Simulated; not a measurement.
## Bands by layer and vacuum level of monolayer T-PtS2

How far below the vacuum do the levels of monolayer T-PtS2 lie, and where along the normal do they sit?

Main program and level: unnamed code; DFT, PBEsol, plane-wave PAW, default files, scalar-relativistic, in the first sound run; inputs show where later runs differ.

## Step 1: Starting point

The structure is trigonal, space group P-3m1 (No. 164). The conventional cell has a = 3.543 Å, b = 3.543 Å, c = 5.039 Å, α = 90.00°, β = 90.00°, γ = 120.00°. Pt has 6 S at 2.34 Å nearest. Nearest to S lie 3 Pt at 2.34 Å. Farther neighbours and most contacts between anions are not listed.

## Step 2: The crystal that the slab is cut from

The crystal itself, as given and without relaxation, is the reference for what the surface changes.

File input.yaml:

```yaml
crystal:
  lattice:
    - [3.5432, 0.0, 0.0]
    - [-1.7716, 3.0685012107, 0.0]
    - [0.0, 0.0, 5.0388]
  atoms:
    - { symbol: Pt, position: [0.0, 0.0, 0.0] }
    - { symbol: S, position: [0.6666666667, 0.3333333333, 0.773] }
    - { symbol: S, position: [0.3333333333, 0.6666666667, 0.227] }
kpoints:
  mp_grid: { grid: [6, 6, 6] }
scf:
  occupations: { method: fermi_dirac, width: 0.02 }
  n_extra_bands: 4
hamiltonian:
  xc: pbesol
  pseudopotentials: { kind: paw }
output:
  forces: true
  stress: true
```

Started as:

```
$ dft run input.yaml --threads 4 --pin off --max-ram 10240MiB --backend cpu --events-out ev --progress --plain --runs-dir out
```

Numbers of over 12 decimals in the logs are rounded to 6 here.

The log of the run:

```text
scf.n_extra_bands = 4 over 15 filled bands (N_el = 30.0): the run solves 19 bands
Engine: dft, x86_64-unknown-linux-gnu
Pseudopotentials: kind: paw
Pseudopotential: Pt, paw, valence charge 18, recommended cutoff 420 eV (normal), Pt.paw
Pseudopotential: S, paw, valence charge 6, recommended cutoff 420 eV (normal), S.paw
Functional definition: PBEsol
  exchange = pbesol_x
  correlation = pbesol_c
Crystal: 3 atoms, lattice volume = 54.783 Å³
Basis set: ecut = 420 eV, 1043 PW (Γ), exchange–correlation on 48×48×72 points (8 copies of the dense FFT grid, shifted against one another)
Bands: 19, of which v1, the nominal top of the filled ones, is band 15 counted from 1 (14 counted from 0)
Symmetry: 12 space group operations
Space group: P-3m1 (ITA 164), of the structure as read, at distance tolerance 3.8e-5 Å
k-points: 34 of 216
Non-local potential: Pt, projectors of the file, l = 0: 3, l = 1: 2, l = 2: 2, l = 3: 1
Non-local potential: S, projectors of the file, l = 0: 2, l = 1: 2, l = 2: 2
PAW form: soft (Blöchl's): semilocal exchange-correlation on the pseudo side does not see the compensation charge
PAW frozen core: Pt, regenerated for the run's functional, and the local potential with it (the file was generated under x = pbe(κ = 0.804, μ = 0.219515), c = pbe(β = 0.066725))
PAW frozen core: S, regenerated for the run's functional, and the local potential with it (the file was generated under x = pbe(κ = 0.804, μ = 0.219515), c = pbe(β = 0.066725))
PAW one-centre angular grid: Pt, 590 points (default); XC on 64 Gauss nodes
PAW one-centre angular grid: S, 110 points (default); XC on 64 Gauss nodes
Initial density: superposition of atomic densities (neutral atoms: chi_scale 0, normalization atom), corrected by the library's trained network
Initial wavefunctions: pseudopotential atomic-orbital guess
Functional: x = pbesol(κ = 0.804, μ = 0.123457), c = pbesol(β = 0.046)
SCF iter   1: F=—  HF=-14154.810635 eV  |F-HF|=—  |Δ(HF+E_count)|=         —  Δρ=4.66e-3  dr2=1.77e-2  ethr=1.77e-3  ⟨swp⟩=6.0  Hψ=3480  notcnv=0
preconditioner: auto → Resta (q_TF=auto, 2.468 Å⁻¹)  ε∞=6.6  [insulator: Δε(μ)=0.831 eV  Ē_g=9.920 eV  σ=0.020 eV  W_gap=1.00  n_scr=20 (ndim 8)  ℏωp=23.5 eV  f_vac=0.021  D(μ)=0.00/eV (n_scr^D=0)  ε∞_Penn≈6.6]
SCF iter   2: F=—  HF=-14154.808001 eV  |F-HF|=—  |Δ(HF+E_count)|=   2.63e-3  Δρ=2.49e-3  dr2=3.85e-3  ethr=5.91e-5  ⟨swp⟩=2.0  Hψ=1063  notcnv=0
SCF iter   3: F=—  HF=-14154.807426 eV  |F-HF|=—  |Δ(HF+E_count)|=   5.75e-4  Δρ=9.04e-4  dr2=6.61e-4  ethr=1.28e-5  ⟨swp⟩=2.1  Hψ=1099  notcnv=0
SCF iter   4: F=—  HF=-14154.807350 eV  |F-HF|=—  |Δ(HF+E_count)|=   7.57e-5  Δρ=2.78e-4  dr2=3.18e-5  ethr=2.20e-6  ⟨swp⟩=2.7  Hψ=985  notcnv=0
SCF iter   5: F=—  HF=-14154.807372 eV  |F-HF|=—  |Δ(HF+E_count)|=   2.24e-5  Δρ=5.80e-5  dr2=2.70e-6  ethr=1.06e-7  ⟨swp⟩=2.0  Hψ=945  notcnv=0
SCF iter   6: F=—  HF=-14154.807373 eV  |F-HF|=—  |Δ(HF+E_count)|=   3.81e-7  Δρ=1.96e-5  dr2=1.81e-7  ethr=9.00e-9  ⟨swp⟩=2.0  Hψ=939  notcnv=0
SCF iter   7: F=-14154.807373 eV  HF=-14154.807373 eV  |F-HF|=5.33e-9  |Δ(HF+E_count)|=   2.61e-7  Δρ=3.39e-6  dr2=8.38e-9  ethr=3.33e-10  ⟨swp⟩=4.4  Hψ=2206  notcnv=0
SCF 1 converged in 7 iterations: F = -14154.807373 eV  dr2 = 8.38e-9
  greatest PAW one-centre occupation: 1.000 electrons in one spin orbital (limit 2), on the Pt atom at site 0 (counted from 0), in its partial waves of l = 0
SCF converged after 7 iterations
Free energy (F): -14154.807373 eV
Harris-Foulkes:  -14154.807373 eV  (|F-HF|=5.33e-9)
Internal energy: -14154.807373 eV  (E = F + TS)
E sigma→0 (E₀):  -14154.807373 eV
Fermi energy:    11.367680 eV
--- Per-component energies (eV) ---
  E_band       = -323.650479
  E_kinetic    = 854.136516
  E_local      = -3142.401468  (includes V_loc(G=0)·N_el)
  E_nonlocal   = 258.624800
  E_hartree    = 1242.868302
  E_xc         = -454.007144
  E_vxc        = -479.050658  (∫ρ·V_xc dr)
  E_paw        = -10484.235062  (= ΣΔE_a)
  E_vpaw       = -300.697693  (= ΣTr[D̂ρ^β])
  E_aug_tail   = 0.000179  (compensation charges beyond the density's cutoff)
  E_ewald      = -2430.204375
  E_core_change = 0.410880  (= ΣΔE_core)
  E_smearing   = -0.000000  (= −TS)
  E_closure    = -0.000000  (closes the sum)
  Σ components = -14154.807373   (vs F -14154.807373, Δ=0.00e0)
--- Forces (eV/Å), atoms counted from 1 ---
  atom   1  Pt    -0.00000000     0.00000000     0.00000000
  atom   2  S      0.00000000    -0.00000000    -0.95347164
  atom   3  S     -0.00000000     0.00000000     0.95347164
  max |Σ_I F_I| component: 2.22e-16 eV/Å
--- Stress (GPa, compression-positive) ---
        6.674997       0.000000       0.000000
        0.000000       6.674997       0.000000
        0.000000       0.000000       5.937979
  P = ⅓ Tr σ = 6.4293 GPa (64.293 kbar)
```

Run time: 0.3 s. Hardware: 4 threads of AMD EPYC 9R45 (Zen 5), shared host; peak memory 0.41 GiB.

In the SCF lines HF is the Harris–Foulkes energy and dr2 the Hartree energy of the density residual, in eV; the loop may stop once dr2 is under the threshold and the program's other checks hold. Hψ counts applications of the Hamiltonian.

This step gave:

- free energy: -14154.8074 eV
- Fermi energy: 11.37 eV
- gap by band count: 0.8531 eV
- symmetry operations: 12
- pressure: 6.429 GPa

The largest force, 0.95 eV/Å, shows that the atoms would still move at this level, mesh and basis. At 6.4 GPa the cell is away from the equilibrium volume of this level: left free, it would expand.

## Step 3: Relaxing the atoms

System of this step: PtS2. The cell holds 3 atoms: 2 S and 1 Pt. Cell: a = 3.543 Å, b = 3.543 Å, c = 17.288 Å, α = 90.0°, β = 90.0°, γ = 120.0°. It derives from PtS2. How the cell was made: sheets cut from a layered crystal; 1 sheet. Regions: L1, 1 atom (1 S); L2, 1 atom (1 Pt); L3, 1 atom (1 S). Vacuum lies along c.

The cut or typed positions aren't at rest, and spectra shift with geometry, so the relaxation comes first. A dispersion term is on.

File input.yaml:

```yaml
crystal:
  lattice:
    - [3.5432, 0.0, 0.0]
    - [-1.7716, 3.068501211, 0.0]
    - [0.0, 0.0, 17.2876152]
  atoms:
    - { symbol: S, position: [0.333333333, 0.666666667, 0.566163412] }
    - { symbol: Pt, position: [0.0, 0.0, 0.5] }
    - { symbol: S, position: [0.666666667, 0.333333333, 0.433836588] }
kpoints:
  mp_grid: { grid: [6, 6, 1] }
scf:
  occupations: { method: fermi_dirac, width: 0.02 }
  n_extra_bands: 8
hamiltonian:
  xc: pbesol
  pseudopotentials: { kind: paw }
  dispersion: d3bj
output:
  forces: true
  write_potential: true
  volumetric_format: []
relax:
  f_tol: 0.03
  max_steps: 45
```

The log of the run:

```text
[...]
Crystal: 3 atoms, lattice volume = 187.956 Å³
Basis set: ecut = 420 eV, 3639 PW (Γ), exchange–correlation on 48×48×240 points (8 copies of the dense FFT grid, shifted against one another)
Bands: 23, of which v1, the nominal top of the filled ones, is band 15 counted from 1 (14 counted from 0)
Symmetry: 12 space group operations
[...]
k-points: 7 of 36
[...]
SCF iter   1: F=—  HF=-14155.374292 eV  |F-HF|=—  |Δ(HF+E_count)|=         —  Δρ=2.71e-3  dr2=2.25e-2  ethr=1.77e-3  ⟨swp⟩=9.3  Hψ=1048  notcnv=0
[...]
SCF iter   6: F=-14155.370421 eV  HF=-14155.370421 eV  |F-HF|=2.70e-7  |Δ(HF+E_count)|=   8.52e-6  Δρ=1.48e-5  dr2=2.34e-7  ethr=3.32e-8  ⟨swp⟩=10.3  Hψ=1275  notcnv=0
SCF 1 converged in 6 iterations: F = -14155.370421 eV  dr2 = 2.34e-7
[...]
relax step   1: F+E_penalty+E_count = -14155.37042107 eV  Δ(F+E_penalty+E_count) = +0.000e0 eV  max|allowed force component| = 9.051e-1 eV/Å  Δτ_max = 0.0000 Å  (6 SCF iters, dr2 threshold 2.25e-5 eV, accepted)
[...]
iter 1 solved again at ethr=4.53e-5 eV; its pass at ethr=3.10e-3 eV (dr2=1.36e-2 eV) is discarded
[...]
SCF iter   5: F=-14155.426573 eV  HF=-14155.426579 eV  |F-HF|=6.47e-6  |Δ(HF+E_count)|=   6.97e-5  Δρ=8.96e-5  dr2=1.06e-5  ethr=1.71e-7  ⟨swp⟩=11.9  Hψ=1338  notcnv=0
SCF 2 converged in 5 iterations: F = -14155.426573 eV  dr2 = 1.06e-5
relax step   2: F+E_penalty+E_count = -14155.42657261 eV  Δ(F+E_penalty+E_count) = -5.615e-2 eV  max|allowed force component| = 1.736e-1 eV/Å  Δτ_max = 0.0788 Å  (5 SCF iters, dr2 threshold 5.12e-5 eV, accepted)
SCF iter   1: F=—  HF=-14155.428996 eV  |F-HF|=—  |Δ(HF+E_count)|=         —  Δρ=5.48e-4  dr2=3.31e-4  ethr=1.39e-5  ⟨swp⟩=5.0  Hψ=517  notcnv=0  defer=15
[...]
SCF iter   5: F=-14155.428902 eV  HF=-14155.428902 eV  |F-HF|=2.30e-8  |Δ(HF+E_count)|=   1.58e-7  Δρ=1.03e-5  dr2=9.44e-8  ethr=6.28e-9  ⟨swp⟩=11.7  Hψ=1132  notcnv=0
SCF 3 converged in 5 iterations: F = -14155.428902 eV  dr2 = 9.44e-8
relax step   3: F+E_penalty+E_count = -14155.42890232 eV  Δ(F+E_penalty+E_count) = -2.330e-3 eV  max|allowed force component| = 1.313e-3 eV/Å  Δτ_max = 0.0134 Å  (5 SCF iters, dr2 threshold 1.88e-6 eV, accepted)
[...]
SCF iter   2: F=-14155.428902 eV  HF=-14155.428902 eV  |F-HF|=3.87e-9  |Δ(HF+E_count)|=   4.29e-5  Δρ=4.78e-6  dr2=2.02e-8  ethr=3.12e-10  ⟨swp⟩=10.0  Hψ=979  notcnv=0
SCF 4 converged in 2 iterations: F = -14155.428902 eV  dr2 = 2.02e-8
relax step   4: F+E_penalty+E_count = -14155.42890233 eV  Δ(F+E_penalty+E_count) = -1.363e-8 eV  max|allowed force component| = 1.268e-3 eV/Å  Δτ_max = 0.0000 Å  (2 SCF iters, accepted)
NSCF: frozen V_eff on 7 k-points
the band table was solved once a step of the walk had ended and its energy, with any forces and stress, was formed, with the checks that follow a solve (1149 applications of the Hamiltonian). They found nothing against the state; the energy, forces and stress were not computed again (output.eigenvalues in the input reference)
SCF converged after 2 iterations
Free energy (F): -14155.428902 eV
[...]
Internal energy: -14155.428902 eV  (E = F + TS)
E sigma→0 (E₀):  -14155.428902 eV
Fermi energy:    -0.527459 eV
[...]
--- Forces (eV/Å), atoms counted from 1 ---
  atom   1  S     -0.00000000    -0.00000000     0.00126842
  atom   2  Pt    -0.00000000     0.00000000     0.00000000
  atom   3  S      0.00000000     0.00000000    -0.00126842
  max |Σ_I F_I| component: 9.25e-18 eV/Å
--- Band table (eV; the first three rows and the last of 7) ---
  k-point 0: bands = [... 11 lower, -2.3416, -2.2731, -1.8697, -1.8697, 1.7558, 1.7558, 3.9236, 4.1333, ... 4 higher]
  k-point 1: bands = [... 11 lower, -3.3382, -1.8288, -1.8088, -1.5951, 0.5006, 1.3889, 4.6026, 4.8521, ... 4 higher]
  k-point 2: bands = [... 11 lower, -3.7606, -2.7624, -2.4934, -2.0041, 0.6210, 1.3543, 4.0958, 5.8177, ... 4 higher]
  k-point 6: bands = [... 11 lower, -4.1765, -3.9052, -2.3162, -2.3162, 0.6160, 0.6160, 5.4118, 7.4436, ... 4 higher]
--- Relaxed structure (4 steps of the walk, 4 accepted, 0 SCFs on fresh bases) ---
  F+E_penalty+E_count = -14155.42890233 eV   max|allowed force component| = 1.268e-3 eV/Å
  atoms:
    - { symbol: S, position: [0.333333, 0.666667, 0.569948] }
    - { symbol: Pt, position: [0, 0, 0.5] }
    - { symbol: S, position: [0.666667, 0.333333, 0.430052] }
```

The job ended after 0.8 s (4 threads; peak memory 0.51 GiB; 2.4 s of CPU time).

Step by step:

```
step  energy less that of the first step (eV)  largest force component (eV/Å)
   1                                   0.0000                          0.9051
   2                                  -0.0562                          0.1736
   3                                  -0.0585                          0.0013
   4                                  -0.0585                          0.0013
```

Forces are held to the 12 operations that the run works with; a distortion that breaks them can't arise in this run.

The atoms that moved most (Å):

```
atom     dx     dy      dz  length
  S3  0.000  0.000  -0.065   0.065
  S1  0.000  0.000   0.065   0.065
```

The relaxed structure:

```xyz
3
Lattice="3.5432 0.0000 0.0000 -1.7716 3.0685 0.0000 0.0000 0.0000 17.2876" Properties=species:S:1:pos:R:3
S     0.0000    2.0457    9.8530
Pt    0.0000    0.0000    8.6438
S     1.7716    1.0228    7.4346
```

A gap read on the k-mesh alone can miss the band edges.

Numbers from this step:

```yaml
free_energy: -14155.4289 eV
fermi_energy: -0.5275 eV
gap_on_the_k_mesh: 2.057 eV
ionisation_potential_upper_face: 6.347 eV
upper_vacuum_level_less_the_lowest_empty_level_kohn_sham_affinity: 4.291 eV
ionisation_potential_lower_face: 6.347 eV
```

The relaxation ends 19 meV an atom lower, with a largest force component of 0.0013 eV/Å.

## Step 4: Bands by layer

The main run: bands along the zone's path, the projected DOS and the planar potential.

File input.yaml:

```yaml
crystal:
  lattice:
    - [3.5432000002, 0.0, 0.0]
    - [-1.7716000001, 3.0685012108, 0.0]
    - [0.0, 0.0, 17.2876152]
  atoms:
    - { symbol: S, position: [0.3333333333, 0.6666666667, 0.5699477985] }
    - { symbol: Pt, position: [0.0, 0.0, 0.5] }
    - { symbol: S, position: [0.6666666667, 0.3333333333, 0.4300522015] }
kpoints:
  mp_grid: { grid: [12, 12, 1] }
scf:
  occupations: { method: fermi_dirac, width: 0.02 }
  n_extra_bands: 8
hamiltonian:
  xc: pbesol
  pseudopotentials: { kind: paw }
output:
  forces: true
  write_potential: true
  volumetric_format: []
  efg: { contact_densities: true }
  dos:
    projected: true
    de: 0.05
    e_range: [-30, 12]
    method: { smearing: { sigma: 0.12, scheme: gaussian } }
  eigenstates:
    kpoints:
      - [0.33333333, 0.33333333, 0.0]
      - [0.31666667, 0.31666667, 0.0]
      - [0.3, 0.3, 0.0]
      - [0.28333333, 0.28333333, 0.0]
      - [0.26666667, 0.26666667, 0.0]
      - [0.25, 0.25, 0.0]
      # [... 40 more points ...]
      - [0.36666667, 0.26666667, 0.0]
      - [0.35, 0.3, 0.0]
    e_range: [-8.0, 6.0]
    unfold:
      supercell_matrix: [[1, 0, 0], [0, 1, 0], [0, 0, 1]]
      layers:
        axis: 3
        edges: [0.198673, 0.40113, 0.465293, 0.534707, 0.59887, 0.801327]
```

The log of the run:

```text
[...]
Pt: output.efg is read without spin–orbit coupling, which moves field gradients at and beside such atoms by some per cent and up to a factor of two; PAW files take it under magnetization.noncollinear and magnetization.spin_orbit
[...]
Crystal: 3 atoms, lattice volume = 187.956 Å³
Basis set: ecut = 420 eV, 3639 PW (Γ), exchange–correlation on 48×48×240 points (8 copies of the dense FFT grid, shifted against one another)
Bands: 23, of which v1, the nominal top of the filled ones, is band 15 counted from 1 (14 counted from 0)
Symmetry: 12 space group operations
[...]
k-points: 19 of 144
[...]
SCF iter   1: F=—  HF=-14154.822023 eV  |F-HF|=—  |Δ(HF+E_count)|=         —  Δρ=2.46e-3  dr2=1.88e-2  ethr=1.77e-3  ⟨swp⟩=9.7  Hψ=2849  notcnv=0
[...]
SCF iter   7: F=-14154.818048 eV  HF=-14154.818048 eV  |F-HF|=2.11e-8  |Δ(HF+E_count)|=   2.18e-7  Δρ=2.53e-6  dr2=2.89e-8  ethr=3.33e-10  ⟨swp⟩=18.6  Hψ=3880  notcnv=0
SCF 1 converged in 7 iterations: F = -14154.818048 eV  dr2 = 2.89e-8
[...]
SCF converged after 7 iterations
Free energy (F): -14154.818048 eV
[...]
Internal energy: -14154.818048 eV  (E = F + TS)
E sigma→0 (E₀):  -14154.818048 eV
Fermi energy:    -0.664830 eV
[...]
--- Forces (eV/Å), atoms counted from 1 ---
  atom   1  S      0.00000000    -0.00000000     0.04246867
  atom   2  Pt     0.00000000    -0.00000000     0.00000000
  atom   3  S      0.00000000     0.00000000    -0.04246867
  max |Σ_I F_I| component: 5.64e-28 eV/Å
--- PAW observables at the nuclei: V_zz in 10²¹ V/m², potentials from the cell's mean, atoms counted from 1 ---
  atom   1  S  V_zz =    -6.763470   η = 0.0000   by run symmetry: allowed
            electrostatic potential = -1623.952187 V   contact ρ = 19704.473537 e/Å³
  atom   2  Pt V_zz =    +8.570430   η = 0.0000   by run symmetry: allowed
            electrostatic potential = -16099.383370 V   contact ρ = 12069421.986358 e/Å³
  atom   3  S  V_zz =    -6.763470   η = 0.0000   by run symmetry: allowed
            electrostatic potential = -1623.952187 V   contact ρ = 19704.473537 e/Å³
--- Band table (eV; the first three rows and the last of 19) ---
  k-point 0: bands = [... 11 lower, -2.3391, -2.2720, -1.8667, -1.8667, 1.7589, 1.7589, 3.9248, 4.1348, ... 4 higher]
  k-point 1: bands = [... 11 lower, -2.7727, -2.1272, -1.8236, -1.6599, 1.2966, 1.6297, 4.1295, 4.4153, ... 4 higher]
  k-point 2: bands = [... 11 lower, -3.3354, -1.8274, -1.8058, -1.5928, 0.5033, 1.3920, 4.6034, 4.8525, ... 4 higher]
  k-point 18: bands = [... 11 lower, -4.1749, -3.9019, -2.3141, -2.3141, 0.6181, 0.6181, 5.4149, 7.4455, ... 4 higher]
```

Elapsed: 1.5 s, on 4 threads; peak memory 0.6 GiB.

Numbers from this step:

```
free energy                                                         : -14154.8180 eV
Fermi energy                                                        : -0.6648 eV
gap on the k-mesh                                                   : 1.772 eV
zero of energy                                                      : valence-band maximum
share of occupied states in no projected shell                      : 0.0107 of the occupied states in the window
ionisation potential, upper face                                    : 6.344 eV
upper vacuum level less the lowest empty level (Kohn–Sham affinity) : 4.572 eV
ionisation potential, lower face                                    : 6.344 eV
```

A(k,E), total over k along the path and E. Zero: valence-band maximum.

Values in eV⁻¹, 12 rows by 16 columns, each cell a mean:
```
0.01 0.11 0.13 0.13 1.25 1.94 2.37 2.26 1.71 1.19 0.68 0.42 0.80 0.78 0.60 0.05
0.01 0.02 0.02 0.02 0.05 0.18 0.63 0.36 0.09 0.06 0.18 0.50 0.46 0.13 0.03 0.02
0.03 0.05 0.04 0.04 0.06 0.22 0.87 0.48 0.12 0.08 0.09 0.14 0.19 0.10 0.05 0.04
0.97 0.90 0.89 0.87 1.12 1.47 0.88 1.24 1.22 0.86 1.18 1.54 1.52 1.57 1.33 1.01
0.74 0.80 0.82 0.85 0.61 0.11 0.07 0.08 0.46 0.83 0.50 0.09 0.06 0.08 0.36 0.70
0.10 0.16 0.53 0.77 0.92 0.75 0.33 0.54 0.89 0.54 0.16 0.06 0.05 0.06 0.08 0.09
1.60 1.22 1.19 1.74 1.67 2.07 3.01 2.58 1.73 2.04 2.06 0.96 0.29 0.80 1.51 1.61
0.74 1.66 1.65 0.86 0.85 0.67 0.19 0.40 0.86 0.85 1.14 2.34 3.21 2.08 1.00 0.68
1.59 0.67 0.27 0.26 0.71 1.54 1.60 1.58 1.18 0.84 0.95 1.03 0.87 1.45 1.42 1.66
1.28 1.65 1.83 1.77 1.16 0.25 0.15 0.18 0.64 1.06 1.04 1.36 1.63 1.66 1.78 1.25
2.11 1.79 2.08 2.21 2.02 1.55 1.28 1.39 1.81 2.12 1.90 1.22 0.91 0.90 1.20 2.04
0.44 0.71 0.32 0.23 0.50 0.98 1.28 1.16 0.71 0.38 0.59 0.84 0.82 0.84 0.86 0.49
```
Columns: k along the path (Å⁻¹) from 0 to 2.80; rows upwards: E (eV) from -6.81 to 6.59.

A(k,E), top over k along the path and E. Zero: valence-band maximum.

Ten even steps from '0' (0.00 eV⁻¹) to '9' (0.82 eV⁻¹), each cell a mean:
```
000000039745554696100001002100
000000000378787410122222220000
000000000001110000000000000000
000000000000000000000000000000
000000000000000000000000000000
000000000012221100000111100000
011110001110001101111211222110
221112221000000011110000000122
000000000000000000000000000000
000000000000000000000000000000
000011222110001111000000000000
111111233444444444421000000111
111112100012321000021221123221
000110000100000100001223310000
111000000000000000001111101111
000000000000000000000000000000
322100000000000000000000002233
000111100000000000111122221000
000001111000000011111100000000
110011101122222110000000000001
000000000000000000000000000000
000000000000000000000000000000
```
Columns: k along the path (Å⁻¹) from 0 to 2.80; rows upwards: E (eV) from -6.81 to 6.59.

A(k,E), middle over k along the path and E. Zero: valence-band maximum.

Ten even steps from '0' (0.00 eV⁻¹) to '9' (2.31 eV⁻¹), each cell a mean:
```
000000000000000011000000001000
000000000001110000011111110000
000000000000000000000000000000
000000000000000000000000000000
000000000000000000000000000000
000000000013332100000112100000
012221011220001111112322343210
432222332100000121221000001234
000000000000000000000000000000
000000000000000000000000000000
000011112110001121000000000000
232211333322222234421000000222
433223100011211000033210134334
001221001100000110002454310000
235544321000000001223369976532
320000000146765210013321121123
664210135631113553321100013566
011344420000000012222233333100
002223322000000012222210001210
543345554433333444433222222235
112210123566766532222100000221
000000000000000000000122221000
```
Columns: k along the path (Å⁻¹) from 0 to 2.80; rows upwards: E (eV) from -6.81 to 6.59.

(Continued in part 2 of 3.)

[Logs are printed without paths, hosts, clocks, repeated set-up lines and the standing remarks that a program may print on its own settings, such as how far it seeks lower states.]

[Hosts, paths, dates, database ids (printed as entryN), source tags and the programs' standing remarks are cut or masked in the printed files.]

[Maps of the electrostatic potential energy from the program leave out the sawtooth potential of an applied field or a dipole correction, so their vacuum need not be flat; work functions include it.]
